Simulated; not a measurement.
**Preparing MgF2 (P4_2/mnm) as a host crystal**

Aim: the runs on the perfect crystal MgF2 (P4_2/mnm) that a defect calculation needs first.

Program: an electronic-structure code. Level of theory: plane-wave PAW DFT, PBEsol; single point of the host's primitive cell on a dense mesh; PAW set soft_1, in the first sound run; inputs show where later runs differ. Results are calculated unless marked as measured.

## Step 1: The starting structure

The structure is tetragonal, space group P4_2/mnm (No. 136). The conventional cell has a = 4.709 Å, b = 4.709 Å, c = 3.110 Å, α = 90.00°, β = 90.00°, γ = 90.00°. Nearest to Mg lie 6 F at 2.02 to 2.03 Å. Nearest to F lie 3 Mg at 2.02 to 2.03 Å. Farther neighbours and most contacts between anions are not listed.

## Step 2: Primitive cell on a dense mesh

A dense mesh gives the host's converged energy, against which the supercell's sampling is tested.

Input file dense/input.yaml:

```yaml
crystal:
  lattice:
    - [4.7089591441, 0.0, 0.0]
    - [0.0, 4.7089591441, 0.0]
    - [0.0, 0.0, 3.1095958015]
  atoms:
    - { symbol: Mg, position: [0.5, 0.5, 0.5] }
    - { symbol: Mg, position: [0.0, 0.0, 0.0] }
    - { symbol: F, position: [0.6965373847, 0.6965373847, 0.0] }
    - { symbol: F, position: [0.8034626153, 0.1965373847, 0.5] }
    - { symbol: F, position: [0.3034626153, 0.3034626153, 0.0] }
    - { symbol: F, position: [0.1965373847, 0.8034626153, 0.5] }
basis:
  ecutwfc: 420
  xc_grid: 2
hamiltonian:
  xc: pbesol
  pseudopotentials: { kind: paw, paw: { folder: soft_1 }, xc_functional: pbe }
kpoints:
  mp_grid: { grid: [6, 6, 9] }
scf:
  occupations: { method: fermi_dirac, width: 0.01 }
  max_iter: 80
```

On the command line:

```sh
> dft run input.yaml --threads 4 --pin off --max-ram 7536MiB --backend cpu --events-out ev --progress --plain --runs-dir out
```

Numbers of over 12 decimals in the logs are rounded to 6 here.

Output:

```text
Engine: dft, aarch64-unknown-linux-gnu
Pseudopotentials: kind: paw
Pseudopotential: Mg, paw, valence charge 10, recommended cutoff 420 eV (normal), soft_1/Mg.paw
Pseudopotential: F, paw, valence charge 7, recommended cutoff 420 eV (normal), soft_1/F.paw
Functional definition: PBEsol
  exchange = pbesol_x
  correlation = pbesol_c
Crystal: 6 atoms, lattice volume = 68.953 Å³
Basis set: ecut = 420 eV, 1363 PW (Γ), exchange–correlation on 64×64×48 points (8 copies of the dense FFT grid, shifted against one another)
Bands: 30, of which v1, the nominal top of the filled ones, is band 24 counted from 1 (23 counted from 0)
Symmetry: 16 space group operations
Space group: P42/mnm (ITA 136), of the structure as read, at distance tolerance 4.1e-5 Å
k-points: 50 of 324
Non-local potential: Mg, projectors of the file, l = 0: 3, l = 1: 2, l = 2: 1
Non-local potential: F, projectors of the file, l = 0: 2, l = 1: 2, l = 2: 1
PAW form: soft (Blöchl's): semilocal exchange-correlation on the pseudo side does not see the compensation charge
PAW frozen core: Mg, regenerated for the run's functional, and the local potential with it (the file was generated under x = pbe(κ = 0.804, μ = 0.219515), c = pbe(β = 0.066725))
PAW frozen core: F, regenerated for the run's functional, and the local potential with it (the file was generated under x = pbe(κ = 0.804, μ = 0.219515), c = pbe(β = 0.066725))
PAW one-centre angular grid: Mg, 110 points (default); XC on 64 Gauss nodes
PAW one-centre angular grid: F, 110 points (default); XC on 64 Gauss nodes
Initial density: superposition of atomic densities (chi_scale 0.1, normalization cell, long waves kept (reshape's long-wave potential 0.01 eV rms))
Initial wavefunctions: pseudopotential atomic-orbital guess
Functional: x = pbesol(κ = 0.804, μ = 0.123457), c = pbesol(β = 0.046)
SCF iter   1: F=—  HF=-7037.973875 eV  |F-HF|=—  |Δ(HF+E_count)|=         —  Δρ=1.16e-1  dr2=6.14e0  ethr=3.10e-3  ⟨swp⟩=6.1  Hψ=7227  notcnv=0
preconditioner: auto → Resta (q_TF=auto, 2.568 Å⁻¹)  ε∞=3.0  [insulator: Δε(μ)=5.035 eV  Ē_g=17.907 eV  σ=0.010 eV  W_gap=1.00  n_scr=18 (ndim 8)  ℏωp=25.3 eV  f_vac=0.012  D(μ)=0.00/eV (n_scr^D=0)  ε∞_Penn≈3.0]
SCF iter   2: F=—  HF=-7036.147894 eV  |F-HF|=—  |Δ(HF+E_count)|=    1.83e0  Δρ=4.71e-2  dr2=1.29e0  ethr=3.10e-3  ⟨swp⟩=3.0  Hψ=3389  notcnv=0  defer=98
SCF iter   3: F=—  HF=-7035.913984 eV  |F-HF|=—  |Δ(HF+E_count)|=   2.34e-1  Δρ=1.87e-2  dr2=2.57e-1  ethr=2.68e-3  ⟨swp⟩=2.7  Hψ=2628  notcnv=0  defer=48
automatic band count: iteration 3 solves 29 bands in place of 30: the levels show a gap, and the empty bands left out lie too high to hold charge; the band table lists the bands solved (type scf.n_extra_bands for more)
SCF iter   4: F=—  HF=-7035.856461 eV  |F-HF|=—  |Δ(HF+E_count)|=   5.75e-2  Δρ=3.86e-3  dr2=1.29e-2  ethr=5.36e-4  ⟨swp⟩=3.0  Hψ=2321  notcnv=0  defer=48
SCF iter   5: F=—  HF=-7035.857279 eV  |F-HF|=—  |Δ(HF+E_count)|=   8.19e-4  Δρ=1.30e-3  dr2=8.47e-4  ethr=2.69e-5  ⟨swp⟩=2.7  Hψ=2660  notcnv=0  defer=48
SCF iter   6: F=—  HF=-7035.858161 eV  |F-HF|=—  |Δ(HF+E_count)|=   8.82e-4  Δρ=1.65e-4  dr2=1.44e-5  ethr=1.77e-6  ⟨swp⟩=2.5  Hψ=2293  notcnv=0  defer=48
SCF iter   7: F=—  HF=-7035.858194 eV  |F-HF|=—  |Δ(HF+E_count)|=   3.29e-5  Δρ=2.53e-5  dr2=3.44e-7  ethr=3.00e-8  ⟨swp⟩=2.0  Hψ=2270  notcnv=0  defer=48
SCF iter   8: F=-7035.858195 eV  HF=-7035.858195 eV  |F-HF|=1.92e-8  |Δ(HF+E_count)|=   5.43e-7  Δρ=3.95e-6  dr2=1.04e-8  ethr=2.08e-10  ⟨swp⟩=3.0  Hψ=3446  notcnv=0
SCF 1 converged in 8 iterations: F = -7035.858195 eV  dr2 = 1.04e-8
  greatest PAW one-centre occupation: 1.000 electrons in one spin orbital (limit 2), on the Mg atom at site 1 (counted from 0), in its partial waves of l = 0
SCF converged after 8 iterations
Free energy (F): -7035.858195 eV
Harris-Foulkes:  -7035.858195 eV  (|F-HF|=1.92e-8)
Internal energy: -7035.858195 eV  (E = F + TS)
E sigma→0 (E₀):  -7035.858195 eV
Fermi energy:    5.088168 eV
--- Per-component energies (eV) ---
  E_band       = -845.088101
  E_kinetic    = 934.967236
  E_local      = -5603.807674  (includes V_loc(G=0)·N_el)
  E_nonlocal   = 740.318618
  E_hartree    = 1961.310342
  E_xc         = -358.224031
  E_vxc        = -462.639870  (∫ρ·V_xc dr)
  E_paw        = -1372.975511  (= ΣΔE_a)
  E_vpaw       = -376.551752  (= ΣTr[D̂ρ^β])
  E_aug_tail   = 0.002974  (compensation charges beyond the density's cutoff)
  E_ewald      = -3337.737643
  E_core_change = 0.287495  (= ΣΔE_core)
  E_smearing   = -0.000000  (= −TS)
  E_closure    = 0.000000  (closes the sum)
  Σ components = -7035.858195   (vs F -7035.858195, Δ=0.00e0)
```

It took 1.3 s on 4 threads of Arm Neoverse V1, shared host; peak memory 0.36 GiB; 4.8 s of CPU time.

## Step 3: Self-consistent run

This step: plane-wave PAW DFT, PBEsol; single point of the defect-free supercell, a test of its k-points; PAW set soft_1.

System of this step: MgF2 (P4_2/mnm). The cell holds 72 atoms: 24 Mg and 48 F. Cell: a = 9.418 Å, b = 9.418 Å, c = 9.329 Å, α = 90.0°, β = 90.0°, γ = 90.0°.

Input file pristine.sampling/input.yaml:

```yaml
crystal:
  lattice:
    - [9.4179182883, 0.0, 0.0]
    - [0.0, 9.4179182883, 0.0]
    - [0.0, 0.0, 9.3287874044]
  atoms:
    - { symbol: Mg, position: [0.25, 0.25, 0.1666666667] }
    - { symbol: Mg, position: [0.0, 0.0, 0.0] }
    - { symbol: F, position: [0.3482686924, 0.3482686924, 0.0] }
    - { symbol: F, position: [0.4017313076, 0.0982686924, 0.1666666667] }
    - { symbol: F, position: [0.1517313076, 0.1517313076, 0.0] }
    - { symbol: F, position: [0.0982686924, 0.4017313076, 0.1666666667] }
    - { symbol: Mg, position: [0.25, 0.25, 0.5] }
    - { symbol: Mg, position: [0.0, 0.0, 0.3333333333] }
    - { symbol: F, position: [0.3482686924, 0.3482686924, 0.3333333333] }
    - { symbol: F, position: [0.4017313076, 0.0982686924, 0.5] }
    - { symbol: F, position: [0.1517313076, 0.1517313076, 0.3333333333] }
    - { symbol: F, position: [0.0982686924, 0.4017313076, 0.5] }
    - { symbol: Mg, position: [0.25, 0.25, 0.8333333333] }
    - { symbol: Mg, position: [0.0, 0.0, 0.6666666667] }
    - { symbol: F, position: [0.3482686924, 0.3482686924, 0.6666666667] }
    - { symbol: F, position: [0.4017313076, 0.0982686924, 0.8333333333] }
    - { symbol: F, position: [0.1517313076, 0.1517313076, 0.6666666667] }
    - { symbol: F, position: [0.0982686924, 0.4017313076, 0.8333333333] }
    - { symbol: Mg, position: [0.25, 0.75, 0.1666666667] }
    - { symbol: Mg, position: [0.0, 0.5, 0.0] }
    - { symbol: F, position: [0.3482686924, 0.8482686924, 0.0] }
    - { symbol: F, position: [0.4017313076, 0.5982686924, 0.1666666667] }
    - { symbol: F, position: [0.1517313076, 0.6517313076, 0.0] }
    - { symbol: F, position: [0.0982686924, 0.9017313076, 0.1666666667] }
    - { symbol: Mg, position: [0.25, 0.75, 0.5] }
    - { symbol: Mg, position: [0.0, 0.5, 0.3333333333] }
    - { symbol: F, position: [0.3482686924, 0.8482686924, 0.3333333333] }
    - { symbol: F, position: [0.4017313076, 0.5982686924, 0.5] }
    - { symbol: F, position: [0.1517313076, 0.6517313076, 0.3333333333] }
    - { symbol: F, position: [0.0982686924, 0.9017313076, 0.5] }
    - { symbol: Mg, position: [0.25, 0.75, 0.8333333333] }
    - { symbol: Mg, position: [0.0, 0.5, 0.6666666667] }
    - { symbol: F, position: [0.3482686924, 0.8482686924, 0.6666666667] }
    - { symbol: F, position: [0.4017313076, 0.5982686924, 0.8333333333] }
    - { symbol: F, position: [0.1517313076, 0.6517313076, 0.6666666667] }
    - { symbol: F, position: [0.0982686924, 0.9017313076, 0.8333333333] }
    - { symbol: Mg, position: [0.75, 0.25, 0.1666666667] }
    - { symbol: Mg, position: [0.5, 0.0, 0.0] }
    - { symbol: F, position: [0.8482686924, 0.3482686924, 0.0] }
    - { symbol: F, position: [0.9017313076, 0.0982686924, 0.1666666667] }
    - { symbol: F, position: [0.6517313076, 0.1517313076, 0.0] }
    - { symbol: F, position: [0.5982686924, 0.4017313076, 0.1666666667] }
    - { symbol: Mg, position: [0.75, 0.25, 0.5] }
    - { symbol: Mg, position: [0.5, 0.0, 0.3333333333] }
    - { symbol: F, position: [0.8482686924, 0.3482686924, 0.3333333333] }
    - { symbol: F, position: [0.9017313076, 0.0982686924, 0.5] }
    - { symbol: F, position: [0.6517313076, 0.1517313076, 0.3333333333] }
    - { symbol: F, position: [0.5982686924, 0.4017313076, 0.5] }
    - { symbol: Mg, position: [0.75, 0.25, 0.8333333333] }
    - { symbol: Mg, position: [0.5, 0.0, 0.6666666667] }
    - { symbol: F, position: [0.8482686924, 0.3482686924, 0.6666666667] }
    - { symbol: F, position: [0.9017313076, 0.0982686924, 0.8333333333] }
    - { symbol: F, position: [0.6517313076, 0.1517313076, 0.6666666667] }
    - { symbol: F, position: [0.5982686924, 0.4017313076, 0.8333333333] }
    - { symbol: Mg, position: [0.75, 0.75, 0.1666666667] }
    - { symbol: Mg, position: [0.5, 0.5, 0.0] }
    - { symbol: F, position: [0.8482686924, 0.8482686924, 0.0] }
    - { symbol: F, position: [0.9017313076, 0.5982686924, 0.1666666667] }
    - { symbol: F, position: [0.6517313076, 0.6517313076, 0.0] }
    - { symbol: F, position: [0.5982686924, 0.9017313076, 0.1666666667] }
    - { symbol: Mg, position: [0.75, 0.75, 0.5] }
    - { symbol: Mg, position: [0.5, 0.5, 0.3333333333] }
    - { symbol: F, position: [0.8482686924, 0.8482686924, 0.3333333333] }
    - { symbol: F, position: [0.9017313076, 0.5982686924, 0.5] }
    - { symbol: F, position: [0.6517313076, 0.6517313076, 0.3333333333] }
    - { symbol: F, position: [0.5982686924, 0.9017313076, 0.5] }
    - { symbol: Mg, position: [0.75, 0.75, 0.8333333333] }
    - { symbol: Mg, position: [0.5, 0.5, 0.6666666667] }
    - { symbol: F, position: [0.8482686924, 0.8482686924, 0.6666666667] }
    - { symbol: F, position: [0.9017313076, 0.5982686924, 0.8333333333] }
    - { symbol: F, position: [0.6517313076, 0.6517313076, 0.6666666667] }
    - { symbol: F, position: [0.5982686924, 0.9017313076, 0.8333333333] }
basis:
  ecutwfc: 420
  xc_grid: 2
hamiltonian:
  xc: pbesol
  pseudopotentials: { kind: paw, paw: { folder: soft_1 }, xc_functional: pbe }
kpoints:
  mp_grid: { grid: [1, 1, 1], shift: [0.25, 0.25, 0.25] }
scf:
  occupations: { method: fermi_dirac, width: 0.01 }
  max_iter: 80
```

Output:

```text
[...]
Crystal: 72 atoms, lattice volume = 827.437 Å³
Basis set: ecut = 420 eV, 16167 PW (Γ), exchange–correlation on 128×128×128 points (8 copies of the dense FFT grid, shifted against one another)
Bands: 360, of which v1, the nominal top of the filled ones, is band 288 counted from 1 (287 counted from 0)
Symmetry: 48 space group operations
k-points: 1
[...]
SCF iter   1: F=—  HF=-84455.688247 eV  |F-HF|=—  |Δ(HF+E_count)|=         —  Δρ=1.16e-1  dr2=7.36e1  ethr=3.10e-3  ⟨swp⟩=6.0  Hψ=1526  notcnv=0  defer=12
[...]
SCF iter   8: F=-84430.298197 eV  HF=-84430.298197 eV  |F-HF|=2.89e-7  |Δ(HF+E_count)|=   6.56e-6  Δρ=5.50e-6  dr2=2.22e-7  ethr=1.44e-10  ⟨swp⟩=3.0  Hψ=817  notcnv=0
SCF 1 converged in 8 iterations: F = -84430.298197 eV  dr2 = 2.22e-7
[...]
SCF converged after 8 iterations
Free energy (F): -84430.298197 eV
[...]
Internal energy: -84430.298197 eV  (E = F + TS)
E sigma→0 (E₀):  -84430.298197 eV
Fermi energy:    5.327470 eV
[...]
```

Run time: 5.4 s. Hardware: 4 threads; peak memory 1.5 GiB; 20 s of CPU time.

This step gave:

| Quantity | Value |
| --- | --- |
| energy over dense mesh | 1.93e-6 eV/atom |

(Part 1 of 3 ends here.)

[Logs are printed without paths, hosts, clocks, repeated set-up lines and the standing remarks that a program may print on its own settings, such as how far it seeks lower states.]

[Hosts, paths, dates, database ids (printed as entryN), source tags and the programs' standing remarks are cut or masked in the printed files.]

[Runs of the host that timed out are not shown.]

[For some hosts the program warned that the k-mesh of the response run may be too coarse for force constants and the static dielectric constant; such warnings are not always shown.]
